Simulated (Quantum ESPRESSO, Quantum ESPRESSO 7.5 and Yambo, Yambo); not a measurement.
## Excitons of TlBr (Pm-3m): kernels and approximations

Wanted: excitons and ε₂ of TlBr (Pm-3m), with cost.

Program: Quantum ESPRESSO 7.5 and Yambo 5.3.0. Level of theory: PBE and many-body steps on it, plane waves. Results are calculated unless marked as measured.

## (1) The starting structure

The structure is cubic, space group Pm-3m (No. 221). Conventional cell: a = 3.980 Å, b = 3.980 Å, c = 3.980 Å, α = 90.00°, β = 90.00°, γ = 90.00°. Tl has 8 Br at 3.45 Å nearest. Nearest to Br lie 8 Tl at 3.45 Å. Farther neighbours and most contacts between anions are not listed.

Structure file:

```cif
data_structure
_symmetry_space_group_name_H-M 'P 1'
_symmetry_Int_Tables_number 1
_cell_length_a 3.9800
_cell_length_b 3.9800
_cell_length_c 3.9800
_cell_angle_alpha 90.000
_cell_angle_beta 90.000
_cell_angle_gamma 90.000
_cell_volume 63.04
loop_
_atom_site_label
_atom_site_type_symbol
_atom_site_fract_x
_atom_site_fract_y
_atom_site_fract_z
_atom_site_occupancy
Tl1 Tl 0.00000 0.00000 0.00000 1
Br2 Br 0.50000 0.50000 0.50000 1
```

The cell and positions come from the Crystallography Open Database and are kept as given unless a step says otherwise. Spin-orbit coupling is left out unless a step names it.

## (2) Empty states on the mesh, 4×4×4 mesh, 153 bands

This step: Quantum ESPRESSO 7.5; DFT, PBE, plane waves, norm-conserving pseudopotentials.

The sums over transitions need many empty states on a uniform mesh; this step solves for them.

The input, pw.in:

```
&control
  calculation = 'nscf'
  prefix = 'x'
  outdir = 'o'
  pseudo_dir = 'pseudo'
/
&system
  ibrav = 0
  nat = 2
  ntyp = 2
  ecutwfc = 54.0
  nbnd = 153
  force_symmorphic = .true.
/
&electrons
  conv_thr = 1e-9
  electron_maxstep = 80
  diago_full_acc = .true.
  diago_thr_init = 5e-6
/
ATOMIC_SPECIES
  Tl 204.38 Tl.upf
  Br 79.904 Br.upf
CELL_PARAMETERS angstrom
  3.9800000000 0.0000000000 0.0000000000
  0.0000000000 3.9800000000 0.0000000000
  0.0000000000 0.0000000000 3.9800000000
ATOMIC_POSITIONS crystal
  Tl 0.0000000000 0.0000000000 0.0000000000
  Br 0.5000000000 0.5000000000 0.5000000000
K_POINTS automatic
  4 4 4 0 0 0
```

Command:

```sh
OMP_NUM_THREADS=1 mpirun -n 4 pw.x -nk 4 -in pw.in > pw.out
```

Log:

```text
Program PWSCF v.7.5 starts

     This program is part of the open-source Quantum ESPRESSO suite
     for quantum simulation of materials; please cite
         "P. Giannozzi et al., J. Phys.:Condens. Matter 21 395502 (2009);
         "P. Giannozzi et al., J. Phys.:Condens. Matter 29 465901 (2017);
         "P. Giannozzi et al., J. Chem. Phys. 152 154105 (2020);
     in publications or presentations arising from this work. More details at

     Atomic positions and unit cell read from directory:
     o/x.save/

     Message from routine setup:
[...]
98.7928

          k = 0.0000 0.0000-0.5000 (  2874 PWs)   bands (ev):

[...]
57.7697  57.7697  58.2772  59.5565  64.6283  64.8592  65.0582  65.0582
     [... 8 further rows ...]
    94.5158  95.3355  96.3066  96.5083  97.9500  98.1589  98.1589  98.9324
    98.9324

          k = 0.0000 0.2500 0.2500 (  2848 PWs)   bands (ev):

     [... further k-points ...]

     highest occupied, lowest unoccupied level (ev):     5.3267    7.1899

     XML data file, pseudopotentials, collected wavefunctions

=------------------------------------------------------------------------------=
   JOB DONE.
=------------------------------------------------------------------------------=
```

Wall time 11 s (4 MPI ranks of Arm Neoverse V1, shared host); peak memory 0.34 GiB.

This step gave:

- gap: 1.863 eV
- k of the valence top: 0, 0, -0.5
- k of the conduction bottom: 0, 0, -0.5
- least direct gap: 1.863 eV
- k points computed: 10
- lowest point of the top converged band, above the valence top: 91.7020 eV

On this mesh the gap is 1.863 eV.

The density comes from a self-consistent run that is not shown.

## (3) Conversion and set-up

This step: Yambo 5.3.0; conversion and set-up on PBE, plane waves, norm-conserving pseudopotentials.

The states are converted to the many-body program's format and the q mesh is built.

Command:

```sh
(cd o/x.save; p2y > p2y.log; mv SAVE ../..); yambo > setup.log
```

Log:

```text
 Yambo, version 5.3.0

 [02] CORE Variables Setup
 =========================

  [02.01] Unit cells
  ==================

  Cell kind             :  CUB
  Atoms in the cell     :  Tl  Br
  number of Tl atoms    :  1
  number of Br atoms    :  1

  List of atomic masses
  Mass of Tl    :  204.3800
  Mass of Br    :  79.90400

  List of atomic coordinates    : [cc]
  Tl1       :  0.000000  0.000000  0.000000  order 1
  Br1       :  3.760555  3.760555  3.760555  order 2

  Alat factors          :  7.521110  7.521110  7.521110 [a.u.]
  Direct lattice volume :  425.4473 [a.u.]
[...]
IBZ Q-points                                      :  10
 BZ  Q-points                                      :   64

 K/Q-points units:
 rlu = crystal or reduced units; cc = cartesian coordinates; iku = interal k-units

 Q [ 1]         [rlu]:  0.000000  0.000000  0.000000
 Q [ 2]         [rlu]:  0.000000  0.000000  0.250000
 Q [ 3]         [rlu]:  0.000000  0.000000 -0.500000
[...]
Q [ 8]         [rlu]:  0.250000  0.250000 -0.500000
 Q [ 9]         [rlu]:  0.250000 -0.500000 -0.500000
 Q [10]         [rlu]: -0.500000 -0.500000 -0.500000

  [03.01] X indexes
  =================

   [03.01.01] Sigma indexes
   ========================

 [06] Game Over & Game summary
```

## (4) Screening and self-energy, 4×4×4 mesh, 153 bands, screening to 129.3 eV

G0W0 replaces the xc potential by the self-energy, built once from these orbitals. Only a window of levels is corrected, while the sums run over the empty bands that the input names.

This step: G0W0 on PBE, plane waves, norm-conserving pseudopotentials.

The input, gw1.in:

```
HF_and_locXC
gw0
dyson
ppa
em1d
rim_cut
RandQpts= 1000000
RandGvec= 1 RL
EXXRLvcs= 54 Ry
VXCRLvcs= 216 Ry
Chimod= "HARTREE"
% BndsRnXp
 1 | 153 |
%
NGsBlkXp= 9.5 Ry
% LongDrXp
 1 | 1 | 1 |
%
% GbndRnge
 1 | 153 |
%
DysSolver= "n"
ExtendOut
PPAPntXp= 27.21138 eV
% QPkrange
 1 | 10 | 8 | 16 |
%
```

Command:

```sh
OMP_NUM_THREADS=1 mpirun -n 4 yambo -F gw1.in -J gw1 -C gw1 > gw1.log
```

Log:

```text
 Yambo, version 5.3.0

 [02] CORE Variables Setup
 =========================

  [... cell, symmetries and grids as in the set-up ...]

  [02.05] Energies & Occupations
  ==============================

  [X] === General ===
  [X] Electronic Temperature                        :  0.000000  0.000000 [eV K]
  [X] Bosonic    Temperature                        :  0.000000  0.000000 [eV K]
  [X] Finite Temperature mode                       : no
  [X] El. density                                   :  0.31723E+24 [cm-3]
[...]
Sx RL components                                 :  2945

   QP @ state[ 1 ] K range                          :   1  10
   QP @ state[ 1 ] b range                          :   8  16
   GF energies kind                                 : Perdew, Burke & Ernzerhof(X)+Perdew, Burke & Ernzerhof(C)
   GF WF`s kind                                     : Perdew, Burke & Ernzerhof(X)+Perdew, Burke & Ernzerhof(C)
   Xs energies kind                                 : Perdew, Burke & Ernzerhof(X)+Perdew, Burke & Ernzerhof(C)
   Xs WF`s kind                                     : Perdew, Burke & Ernzerhof(X)+Perdew, Burke & Ernzerhof(C)

 [11] Game Over & Game summary
```

This step gave:

```yaml
g0w0_gap_on_the_mesh: 2.832 eV
starting_gap_on_the_mesh: 1.863 eV
k_of_the_valence_top: 0, 0, -0.5
k_of_the_conduction_bottom: 0, 0, -0.5
least_direct_g0w0_gap_on_the_computed_points: 2.832 eV
```

The gap on the mesh goes from 1.86 eV to 2.83 eV, a correction of +0.97 eV.

The gap opens by 0.969 eV; the next steps shift the empty bands rigidly by 0.969 eV.

## (5) Excitons

Optical absorption needs the electron-hole interaction, solved here in a basis of vertical transitions on the mesh.

This step: Bethe-Salpeter equation on PBE with a scissors shift, plane waves, norm-conserving pseudopotentials.

The input, bse3.in:

```
optics
bss
bse
em1s
dipoles
rim_cut
RandQpts= 1000000
RandGvec= 1 RL
Chimod= "HARTREE"
BSKmod= "SEX"
BSEmod= "resonant"
BSSmod= "d"
BSENGexx= 30 Ry
BSENGBlk= 6 Ry
% BSEQptR
 1 | 1 |
%
% BSEBands
 7 | 16 |
%
% BEnRange
 0 | 8 | eV
%
% BDmRange
 0.1 | 0.1 | eV
%
BEnSteps= 161
% BLongDir
 1 | 0 | 0 |
%
% BndsRnXs
 1 | 76 |
%
NGsBlkXs= 6 Ry
% LongDrXs
 1 | 1 | 1 |
%
% KfnQP_E
 0.969 | 1.0 | 1.0 |
%
WRbsWF
```

Command:

```sh
OMP_NUM_THREADS=1 mpirun -n 4 yambo -F bse3.in -J bse3 -C bse3 > bse3.log
```

Log:

```text
 Yambo, version 5.3.0

 [02] CORE Variables Setup
 =========================

  [... cell, symmetries and grids as in the set-up ...]

  [02.05] Energies & Occupations
  ==============================

  [X] === General ===
  [X] Electronic Temperature                        :  0.000000  0.000000 [eV K]
  [X] Bosonic    Temperature                        :  0.000000  0.000000 [eV K]
  [X] Finite Temperature mode                       : no
  [X] El. density                                   :  0.31723E+24 [cm-3]
  [X] Fermi Level                                   :  5.326677 [eV]

  [X] === Gaps and Widths ===
  [X] Conduction Band Min                           :  1.863174 [eV]
  [X] Valence Band Max                              :  0.000000 [eV]
  [X] Filled Bands                                  :  10
  [X] Empty Bands                                   :   11  153
  [X] Direct Gap                                    :  1.863174 [eV]
  [X] Direct Gap localized at k                     :  3
  [X] Indirect Gap                                  :  1.863174 [eV]
  [X] Indirect Gap between kpts                     :  3  3
  [X] Last valence band width                       :  1.915183 [eV]
  [X] 1st conduction band width                     :  5.157283 [eV]

 [03] Transferred momenta grid and indexing
 ==========================================

 [BZ sampling] Q-grid is User defined and/or read from the database

 IBZ Q-points                                      :  10
 BZ  Q-points                                      :   64

 K/Q-points units:
 rlu = crystal or reduced units; cc = cartesian coordinates; iku = interal k-units

 Q [ 1]         [rlu]:  0.000000  0.000000  0.000000
 Q [ 2]         [rlu]:  0.000000  0.000000  0.250000
 Q [ 3]         [rlu]:  0.000000  0.000000 -0.500000
 Q [ 4]         [rlu]:  0.000000  0.250000  0.250000
 Q [ 5]         [rlu]:  0.000000  0.250000 -0.500000
 Q [ 6]         [rlu]:  0.000000 -0.500000 -0.500000
 Q [ 7]         [rlu]:  0.250000  0.250000  0.250000
 Q [ 8]         [rlu]:  0.250000  0.250000 -0.500000
 Q [ 9]         [rlu]:  0.250000 -0.500000 -0.500000
 Q [10]         [rlu]: -0.500000 -0.500000 -0.500000

  [03.01] X + BSE indexes
  =======================

   [03.01.01] Sigma indexes
   ========================

 [04] Coloumb potential Random Integration (RIM)
 ===============================================

  [04.01] RIM initialization
  ==========================

  * Diagonal components only detected *

  8 x (sBL volume)        :  0.072879 [a.u.]
  sBZ random points       :  1000000
  Points outside the sBZ  :   7992674
  RL volume               :  0.583034 [a.u.]
  Integrated volume       :  0.583568 [a.u.]

  [04.02] RIM integrals
  =====================

  Gamma point sphere radius             :  0.075768 [a.u.]
  Points outside the sphere             :   799758
  [Int_sBZ(q=0) 1/q^2]*(Vol_sBZ)^(-1/3) =:  7.677921
                                 should be <:  7.795600

  Summary of Coulomb integrals for non-metallic bands |Q|[au] RIM/Bare

  Q [1] 0.100000E-4 0.984904 * Q [2] 0.208852 1.050352
  Q [4] 0.295361 1.048056 * Q [7] 0.361742 1.034451
  Q [3] 0.417703 1.019613 * Q [5] 0.467007 1.017752
  Q [8] 0.511580 1.015471 * Q [6] 0.590722 1.012155
  Q [9] 0.626555 1.010963 * Q [10] 0.723483 1.008585

 [WARNING] [Xs] User bands 1-76 break level degeneracy

 [WARNING] [BS] User bands 7-16 break level degeneracy

 [05] External/Internal QP corrections
 =====================================

 [QP_apply] Action to be applied: USER defined scissor

  [05.01]  QP corrections report
  ==============================

  [K+QP] === General ===
  [K+QP] Electronic Temperature                     :  0.000000  0.000000 [eV K]
  [K+QP] Bosonic    Temperature                     :  0.000000  0.000000 [eV K]
  [K+QP] Finite Temperature mode                    : no
  [K+QP] El. density                                :  0.31723E+24 [cm-3]
  [K+QP] Fermi Level                                :  0.000000 [eV]

  [K+QP] === Gaps and Widths ===
[...]
[K+QP] Valence Band Max                           :  0.000000 [eV]
  [K+QP] Filled Bands                               :  10
  [K+QP] Empty Bands                                :   11  153
  [K+QP] Direct Gap                                 :  2.832174 [eV]
  [K+QP] Direct Gap localized at k                  :  3
  [K+QP] Indirect Gap                               :  2.832174 [eV]
  [K+QP] Indirect Gap between kpts                  :  3  3
  [K+QP] Last valence band width                    :  1.915183 [eV]
  [K+QP] 1st conduction band width                  :  5.157283 [eV]

  [coarse-grid] Minimum Bare Gap        [ev]:  1.863174
  [coarse-grid] Minimum Gap Correction  [ev]:  0.969000

  Eqp @ K [ 1]
  -13.73319 -10.09813 -10.09813  -9.92127  -9.92127  -9.92127  -4.64955  -1.29766
   -1.29766  -1.29766   7.98946   7.98946   8.19574   8.19574   8.19574  12.11707
   14.44104  14.44104  14.44104  16.32622  16.32622  16.32622  16.91096  16.91096
  Eqp @ K [ 2]
  -13.61893 -10.09295 -10.03298  -9.95157  -9.95157  -9.91854  -5.10194  -1.06257
   -1.06257  -0.91751   5.05150   7.45913   7.45913   8.37280  10.54670  13.08168
   14.23586  14.23586  14.40125  14.51602  17.86675  18.56755  18.56755  19.68982
  Eqp @ K [ 3]
[...]
Eqp @ K [ 4]
[...]
Eqp @ K [ 5]
[...]
Eqp @ K [ 6]
[...]
Eqp @ K [ 7]
[...]
Eqp @ K [ 8]
[...]
Eqp @ K [ 9]
[...]
15.60000  16.91983  16.91983  17.44710  17.49004  19.55114  20.30157  20.30157
   -1.91518  -1.91518   3.11780   3.11780   3.11780  13.78280  13.78280  13.78280
   17.35083  17.81462  17.81462  18.28374  18.28374  18.28374  21.46424  21.46424

 [06] Dipoles
 ============

  [06.01] Setup: observables and procedures
  =========================================

  [WARNING] [r,Vnl^pseudo] included in position and velocity dipoles.

  [WARNING] In case H contains other non local terms, these are neglected

 [07] Static Dielectric Matrix
 =============================

 [WR./bse3//ndb.em1s]------------------------------------------------------------
  Brillouin Zone Q/K grids (IBZ/BZ)                :   10   64   10   64
  RL vectors                                       :   3695 [WF]
  Coulomb cutoff potential                         : none
  Electronic Temperature                           :  0.000000 [K]
  Bosonic    Temperature                           :  0.000000 [K]
  Static diel. fun.  energies                      : Perdew, Burke & Ernzerhof(X)+Perdew, Burke & Ernzerhof(C)
  wavefunctions                                    : Perdew, Burke & Ernzerhof(X)+Perdew, Burke & Ernzerhof(C)
  Global Gauge                                     : length
  X matrix size                                    :  123
  X band range                                     :    1   76
  X e/h energy range                               : -1.000000 -1.000000 [eV]
  X Time ordering                                  : T
  X Hxc Kernel                                     : HARTREE
  X Drude frequency                                :  0.000000  0.000000
  X poles                                          :  100.0000 [o/o]
  RL vectors in the sum                            :   3695
  [r,Vnl] included                                 : yes
  Field direction                                  :  0.577350E-5  0.577350E-5  0.577350E-5
  BZ energy Double Grid                            : no
  BZ energy DbGd points                            : 0
  BZ Q point size factor                           : -1.000000
  X Optical Averaged directions                    : none

 [08] Bethe Salpeter Equation driver
 ===================================

  [08.01] Bethe Salpeter Equation @q1
  ===================================

   [08.01.01] Transition pre-analysis @q1
   ======================================

   [08.01.02] Transition Groups build-up @q1
   =========================================

   [BSK] Transition groups (total):  20
   [BSK] Size (resonant):  1536
   [BSK]         (total):  1536
   [BSK] N. of matrices :  1

   [08.01.03] Loading Dipoles @q1
   ==============================

   [08.01.04] Independent Particles properties @q1
   ===============================================

   ==========================================================

   [BSE] Exchange components :  1213
   [BSE] Correlation components :   123   461

    [08.01.05.01] Screened interaction header I/O
    =============================================

    [08.01.05.02] Main kernel loop
    ==============================

    [08.01.05.03] Wave-Function Phases
    ==================================

    [BSE] WF phases found       :  42.02083 [o/o]

   [08.01.06] BSE solver(s) @q1
   ============================

   [08.01.07] Diago Solver @q1
   ===========================

 [11] Game Over & Game summary
```

Hardware: 4 MPI ranks.

Numbers from this step:

| Quantity | Value |
| --- | --- |
| transitions in the window | 1536 |
| direct gap of the transition levels | 2.832 eV |
| lowest state | 2.505 eV |
| first strong exciton (over a fiftieth of the strongest listed) | 2.505 eV |
| binding of the lowest state below the direct gap | 0.3272 eV |
| Coulomb term of one mesh cell | 0.3937 eV |

The binding is 0.83 times the screened Coulomb term of one mesh cell (0.39 eV), so it is not shown settled.

The lowest state lies at 2.505 eV, 0.327 eV under the direct gap.

Lines within 3 meV are set at the lowest of them, and the highest group, which the list may cut short, is left out. Exciton lines, with heights relative to the strongest:

```csv
position (eV),lines merged,"strength, relative"
2.505,3,29
3.271,3,39
3.302,3,0.0
4.540,3,100
4.625,1,0.0
4.635,6,0.0
4.646,2,0.0
```

The ε₂ has structure finer than the step of the table below, so its rows give means over 0.25 eV, whole bins alone (the curve runs from 0 to 8 eV). Peaks (eV: height): BSE 2.500: 10.5, 3.250: 13.7, 4.550: 36.7, 5.400: 22.9; no electron-hole interaction 2.850: 7.79, 3.650: 9.32, 5.000: 19.0, 5.850: 23.7, 7.250: 7.75.

Field along x; broadening 0.1 eV; transition window only. Limits: finite bands, cutoff and mesh; exchange with frozen shells missing; no spin-orbit coupling; coarse k mesh; exciton not shown settled in the k mesh. ε₂ against photon energy; means over each step:

```csv
photon energy (eV),BSE,no electron-hole interaction
0.25,0.0768,0.0532
0.50,0.0896,0.0603
0.75,0.106,0.0693
1.00,0.130,0.0810
1.25,0.165,0.0968
1.50,0.221,0.120
1.75,0.328,0.155
2.00,0.599,0.219
2.25,1.94,0.365
2.50,7.48,0.917
2.75,2.53,4.86
3.00,2.69,3.05
3.25,10.0,1.30
3.50,3.40,4.61
3.75,1.46,4.95
4.00,1.86,1.18
4.25,5.23,0.928
4.50,25.5,1.43
4.75,13.3,4.81
5.00,6.55,15.9
5.25,13.1,7.94
5.50,14.6,9.13
5.75,4.75,15.4
6.00,2.79,17.6
6.25,4.03,6.04
6.50,3.73,4.85
6.75,3.00,5.06
7.00,3.51,3.63
7.25,2.80,6.24
7.50,3.27,3.94
7.75,2.02,5.27
```

The program warns that the window of bands cuts a degenerate level, which breaks the symmetry of states and spectrum.

(Continued in part 2 of 3.)

[Paths, hosts, dates, memory and timing lines, banners, echoed tables and standing remarks are left out of the program output.]

[Logs are printed without paths, hosts, clocks, repeated set-up lines and the standing remarks that a program may print on its own settings, such as how far it seeks lower states.]

[Runs of the session that timed out or met a known fault of the program may be left out.]

[Hosts, paths, dates, database ids (printed as entryN), source tags and the programs' standing remarks are cut or masked in the printed files.]
